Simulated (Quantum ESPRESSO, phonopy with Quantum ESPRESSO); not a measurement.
**LiBe (Pm-3m): linear response and finite displacements**

Aim: phonons of LiBe (Pm-3m) by perturbation theory and by displaced supercells.

Method: DFT LDA, scalar-relativistic, plane waves, PseudoDojo norm-conserving pseudopotentials, in Quantum ESPRESSO 7.5.

## Step 1: Starting point

The structure is cubic, space group Pm-3m (No. 221). The conventional cell has a = 2.811 Å, b = 2.811 Å, c = 2.811 Å, α = 90.00°, β = 90.00°, γ = 90.00°. Nearest to Li lie 8 Be at 2.43 Å. Nearest to Be lie 8 Li at 2.43 Å. Farther neighbours are not listed.

## Step 2: A probe with smearing

A cheap run with smearing and empty bands tells whether the crystal has a gap, which decides between fixed occupations and smearing later on.

Input file probe.in:

```
&control
   calculation = 'scf'
   prefix = 'x'
   outdir = './tmp'
   pseudo_dir = './pseudo'
   tprnfor = .true.
   tstress = .true.
   verbosity = 'high'
/
&system
   ibrav = 1
   celldm(1) = 5.31230926
   nat = 2
   ntyp = 2
   ecutwfc = 88.0
   occupations = 'smearing'
   smearing = 'gaussian'
   degauss = 0.01
/
&electrons
   conv_thr = 1.0d-07
   mixing_beta = 0.7
   electron_maxstep = 100
/
ATOMIC_SPECIES
 Li      6.9400  Li.upf
 Be      9.0122  Be.upf
ATOMIC_POSITIONS crystal
 Li     0.000000000   0.000000000   0.000000000
 Be     0.500000000   0.500000000   0.500000000
K_POINTS automatic
 6 6 6 0 0 0
```

The run is started by

```sh
$ OMP_NUM_THREADS=1 mpirun -n 4 pw.x -nk 4 -in probe.in > probe.out
```

The log of the run:

```text
[banners, grids, parts of the stress and lines that vanish by symmetry left out]
Program PWSCF v.7.5
     bravais-lattice index     =            1
     lattice parameter (alat)  =       5.3123  a.u.
[...]
kinetic-energy cutoff     =      88.0000  Ry
     charge density cutoff     =     352.0000  Ry
     scf convergence threshold =      1.0E-07
[...]
Exchange-correlation= SLA  PW   NOGX NOGC
                           (   1   4   0   0   0   0   0)
[...]
48 Sym. Ops., with inversion, found
[...]
(     0          1          0      )
                  (     0          0          1      )
[...]
(  0.0000000  1.0000000  0.0000000 )
                  (  0.0000000  0.0000000  1.0000000 )
[...]
(     0         -1          0      )
                  (     0          0          1      )
[...]
(  0.0000000 -1.0000000  0.0000000 )
[...]
(     0          0          1      )
                  (     1          0          0      )
[...]
( -1.0000000  0.0000000  0.0000000 )
                  (  0.0000000  1.0000000  0.0000000 )
[...]
number of k points=    20  Gaussian smearing, width (Ry)=  0.0100
[...]
End of self-consistent calculation
[...]
the Fermi energy is     3.7469 ev
!    total energy              =     -41.83348278 Ry
[...]
convergence has been achieved in   4 iterations
[...]
atom    1 type  1   force =     0.00000000    0.00000000    0.00000000
     atom    2 type  2   force =     0.00000000    0.00000000    0.00000000
[...]
Total force =     0.000000     Total SCF correction =     0.000000
[...]
total   stress  (Ry/bohr**3)                   (kbar)     P=      -24.02
[...]
XML data file, charge density, pseudopotentials, collected wavefunctions

   JOB DONE.
```

The job ended after 1.7 s (4 MPI ranks of Arm Neoverse N1, shared host).

This step gave:

* volume per atom: 11.11 Å³
* pressure: -2.402 GPa
* gap on the k-mesh: 0 eV

No gap opens on this mesh, so smearing is kept; the start stands at -2.4 GPa.

## Step 3: Relaxation

Frequencies change by per cents with a per cent of volume, so the structure is first brought to rest at this level of theory.

Input file relax.in:

```
&control
   calculation = 'vc-relax'
   prefix = 'x'
   outdir = './tmp'
   pseudo_dir = './pseudo'
   tprnfor = .true.
   tstress = .true.
   forc_conv_thr = 2.0d-05
   etot_conv_thr = 1.0d-07
   nstep = 40
/
&system
   ibrav = 1
   celldm(1) = 5.31230926
   nat = 2
   ntyp = 2
   ecutwfc = 88.0
   occupations = 'smearing'
   smearing = 'mv'
   degauss = 0.02
/
&electrons
   conv_thr = 1.0d-11
   mixing_beta = 0.7
   electron_maxstep = 100
/
&ions
/
&cell
   press_conv_thr = 0.1
/
ATOMIC_SPECIES
 Li      6.9400  Li.upf
 Be      9.0122  Be.upf
ATOMIC_POSITIONS crystal
 Li     0.000000000   0.000000000   0.000000000
 Be     0.500000000   0.500000000   0.500000000
K_POINTS automatic
 12 12 12 0 0 0
```

The run is started by

```sh
$ OMP_NUM_THREADS=1 mpirun -n 4 pw.x -nk 4 -in relax.in > relax.out
```

The log of the run:

```text
[banners, grids, parts of the stress and lines that vanish by symmetry left out]
[banner, memory and clock lines left out]
Program PWSCF v.7.5

[...]
kinetic-energy cutoff     =      88.0000  Ry
     charge density cutoff     =     352.0000  Ry
     scf convergence threshold =      1.0E-11
[...]
energy convergence thresh.=      1.0E-07
     force convergence thresh. =      2.0E-05
     press convergence thresh. =      1.0E-01
     Exchange-correlation= SLA  PW   NOGX NOGC
                           (   1   4   0   0   0   0   0)
[...]
48 Sym. Ops., with inversion, found
[...]
number of k points=    84  Marzari-Vanderbilt smearing, width (Ry)=  0.0200
[...]
End of self-consistent calculation
[...]
the Fermi energy is     3.7106 ev
!    total energy              =     -41.83848388 Ry
[...]
convergence has been achieved in   7 iterations
[...]
atom    1 type  1   force =     0.00000000    0.00000000    0.00000000
     atom    2 type  2   force =     0.00000000    0.00000000    0.00000000
     Total force =     0.000000     Total SCF correction =     0.000000
[...]
total   stress  (Ry/bohr**3)                   (kbar)     P=      -27.34
[...]
number of bfgs steps    =   0
[...]
CELL_PARAMETERS (alat=  5.31230926)
[...]
ATOMIC_POSITIONS (crystal)
Li               0.0000000000        0.0000000000        0.0000000000
Be               0.5000000000        0.5000000000        0.5000000000
[...]
New effective cutoffs (rho, wfc):  354.42   88.82
[...]
End of self-consistent calculation
[...]
the Fermi energy is     3.7931 ev
!    total energy              =     -41.83882601 Ry
[...]
convergence has been achieved in   4 iterations
[...]
atom    1 type  1   force =     0.00000000    0.00000000    0.00000000
     atom    2 type  2   force =     0.00000000    0.00000000    0.00000000
     Total force =     0.000000     Total SCF correction =     0.000000
[...]
total   stress  (Ry/bohr**3)                   (kbar)     P=      -20.98
[...]
number of bfgs steps    =   1
[...]
CELL_PARAMETERS (alat=  5.31230926)
[...]
ATOMIC_POSITIONS (crystal)
Li               0.0000000000        0.0000000000        0.0000000000
Be               0.5000000000        0.5000000000        0.5000000000
[...]
New effective cutoffs (rho, wfc):  359.43   90.08
[...]
End of self-consistent calculation
[...]
the Fermi energy is     3.9194 ev
!    total energy              =     -41.83916036 Ry
[...]
convergence has been achieved in   6 iterations
[...]
atom    1 type  1   force =     0.00000000    0.00000000    0.00000000
     atom    2 type  2   force =     0.00000000    0.00000000    0.00000000
     Total force =     0.000000     Total SCF correction =     0.000000
[...]
total   stress  (Ry/bohr**3)                   (kbar)     P=      -10.76
[...]
number of bfgs steps    =   2
[...]
CELL_PARAMETERS (alat=  5.31230926)
[...]
ATOMIC_POSITIONS (crystal)
[...]
New effective cutoffs (rho, wfc):  364.67   91.39
[...]
End of self-consistent calculation
[...]
the Fermi energy is     4.0517 ev
!    total energy              =     -41.83926967 Ry
[...]
convergence has been achieved in   6 iterations
[...]
atom    1 type  1   force =     0.00000000    0.00000000    0.00000000
     atom    2 type  2   force =     0.00000000    0.00000000    0.00000000
     Total force =     0.000000     Total SCF correction =     0.000000
[...]
total   stress  (Ry/bohr**3)                   (kbar)     P=        0.60
[...]
number of bfgs steps    =   3
[...]
CELL_PARAMETERS (alat=  5.31230926)
[...]
ATOMIC_POSITIONS (crystal)
[...]
New effective cutoffs (rho, wfc):  364.40   91.32
[...]
End of self-consistent calculation
[...]
the Fermi energy is     4.0448 ev
!    total energy              =     -41.83926999 Ry
[...]
convergence has been achieved in   4 iterations
[...]
atom    1 type  1   force =     0.00000000    0.00000000    0.00000000
     atom    2 type  2   force =     0.00000000    0.00000000    0.00000000
     Total force =     0.000000     Total SCF correction =     0.000000
[...]
total   stress  (Ry/bohr**3)                   (kbar)     P=       -0.02
[...]
number of bfgs steps    =   4
[...]
small trust_radius: resetting bfgs history
[...]
CELL_PARAMETERS (alat=  5.31230926)
[...]
ATOMIC_POSITIONS (crystal)
[...]
New effective cutoffs (rho, wfc):  364.40   91.32
[...]
End of self-consistent calculation
[...]
the Fermi energy is     4.0448 ev
!    total energy              =     -41.83926999 Ry
[...]
convergence has been achieved in   2 iterations
[...]
atom    1 type  1   force =     0.00000000    0.00000000    0.00000000
     atom    2 type  2   force =     0.00000000    0.00000000    0.00000000
     Total force =     0.000000     Total SCF correction =     0.000000
[...]
total   stress  (Ry/bohr**3)                   (kbar)     P=       -0.01
[...]
bfgs converged in   6 scf cycles and   5 bfgs steps
[...]
End of BFGS Geometry Optimization
     Final enthalpy           =     -41.8392699871 Ry
     File ./tmp/x.bfgs deleted, as requested
[...]
CELL_PARAMETERS (alat=  5.31230926)
[...]
ATOMIC_POSITIONS (crystal)
Li               0.0000000000        0.0000000000        0.0000000000
Be               0.5000000000        0.5000000000        0.5000000000
[...]
Final scf calculation at the relaxed structure.
[...]
kinetic-energy cutoff     =      88.0000  Ry
     charge density cutoff     =     352.0000  Ry
     scf convergence threshold =      1.0E-13
[...]
press convergence thresh. =      1.0E-01
     Exchange-correlation= SLA  PW   NOGX NOGC
                           (   1   4   0   0   0   0   0)
[...]
48 Sym. Ops., with inversion, found
[...]
number of k points=    84  Marzari-Vanderbilt smearing, width (Ry)=  0.0200
[...]
c_bands:  1 eigenvalues not converged
     c_bands:  1 eigenvalues not converged
     c_bands:  1 eigenvalues not converged
[...]
End of self-consistent calculation
[...]
the Fermi energy is     4.0448 ev
!    total energy              =     -41.83926327 Ry
[...]
convergence has been achieved in   8 iterations
[...]
atom    1 type  1   force =     0.00000000    0.00000000    0.00000000
     atom    2 type  2   force =     0.00000000    0.00000000    0.00000000
     Total force =     0.000000     Total SCF correction =     0.000000
[...]
total   stress  (Ry/bohr**3)                   (kbar)     P=       -0.15
[...]
XML data file, charge density, pseudopotentials, collected wavefunctions
```

Elapsed: 21 s, on 4 MPI ranks; 83 s of CPU time.

The steps of the relaxation:

| step | energy less that of the first step (eV) | largest force (eV/Å) | pressure (GPa) | volume (Å³) |
| --- | --- | --- | --- | --- |
| 1 | 0.0000 | 0.0000 | -2.73 | 22.22 |
| 2 | -0.0047 | 0.0000 | -2.10 | 21.91 |
| 3 | -0.0092 | 0.0000 | -1.08 | 21.45 |
| 4 | -0.0107 | 0.0000 | 0.06 | 20.99 |
| 5 | -0.0107 | 0.0000 | 0.00 | 21.01 |
| 6 | -0.0107 | 0.0000 | 0.00 | 21.01 |
| 7 | -0.0106 | 0.0000 | -0.01 | 21.01 |

| conventional cell, symmetrised | before | after | change |
| --- | --- | --- | --- |
| a (Å) | 2.811 | 2.759 | -1.8 % |
| b (Å) | 2.811 | 2.759 | -1.8 % |
| c (Å) | 2.811 | 2.759 | -1.8 % |
| volume (Å³/atom) | 11.11 | 10.51 | -5.4 % |

The relaxed structure:

```
Li Be
1.0
     2.75949    0.00000    0.00000
     0.00000    2.75949    0.00000
     0.00000    0.00000    2.75949
Li Be
1 1
Direct
  0.00000 0.00000 0.00000
  0.50000 0.50000 0.50000
```

The last row of the table of steps is pw.x's closing run on a basis chosen anew for the final cell, so its energy can jump.

Numbers from this step:

```yaml
volume_per_atom: 10.51 Å³
pressure: -0.015 GPa
```

The volume changes by -5.4 % from the cell with which this run began.

## Step 4: Self-consistent run for the response

The response is built on this ground state, so it is converged far tighter than an energy would need. Smearing stays on, as the first look found no gap above 0.3 eV.

Input file scf.in:

```
&control
   calculation = 'scf'
   prefix = 'x'
   outdir = './tmp'
   pseudo_dir = './pseudo'
   tprnfor = .true.
   tstress = .true.
/
&system
   ibrav = 1
   celldm(1) = 5.21468059
   nat = 2
   ntyp = 2
   ecutwfc = 88.0
   occupations = 'smearing'
   smearing = 'mv'
   degauss = 0.02
/
&electrons
   conv_thr = 1.0d-12
   mixing_beta = 0.7
   electron_maxstep = 100
/
ATOMIC_SPECIES
 Li      6.9400  Li.upf
 Be      9.0122  Be.upf
ATOMIC_POSITIONS crystal
 Li     0.000000000   0.000000000   0.000000000
 Be     0.500000000   0.500000000   0.500000000
K_POINTS automatic
 12 12 12 0 0 0
```

The run is started by

```sh
$ OMP_NUM_THREADS=1 mpirun -n 4 pw.x -nk 4 -in scf.in > scf.out
```

The log of the run:

```text
[banners, grids, parts of the stress and lines that vanish by symmetry left out]
[banner, memory and clock lines left out]
Program PWSCF v.7.5

[...]
kinetic-energy cutoff     =      88.0000  Ry
     charge density cutoff     =     352.0000  Ry
     scf convergence threshold =      1.0E-12
[...]
Exchange-correlation= SLA  PW   NOGX NOGC
                           (   1   4   0   0   0   0   0)
[...]
48 Sym. Ops., with inversion, found
[...]
number of k points=    84  Marzari-Vanderbilt smearing, width (Ry)=  0.0200
[...]
End of self-consistent calculation
[...]
the Fermi energy is     4.0448 ev
!    total energy              =     -41.83926327 Ry
[...]
convergence has been achieved in   7 iterations
[...]
atom    1 type  1   force =     0.00000000    0.00000000    0.00000000
     atom    2 type  2   force =     0.00000000    0.00000000    0.00000000
     Total force =     0.000000     Total SCF correction =     0.000000
[...]
total   stress  (Ry/bohr**3)                   (kbar)     P=       -0.15
[...]
XML data file, charge density, pseudopotentials, collected wavefunctions
```

Wall time 4.7 s (4 MPI ranks).

The cell stands at -0.015 GPa, close enough for phonons.

(Continued in part 2 of 4.)

[Host names and launcher messages were left out of these logs when they were recorded.]

[Logs are printed without paths, hosts, clocks, repeated set-up lines and the standing remarks that a program may print on its own settings, such as how far it seeks lower states.]

[Hosts, paths, dates, database ids (printed as entryN), source tags and the programs' standing remarks are cut or masked in the printed files.]
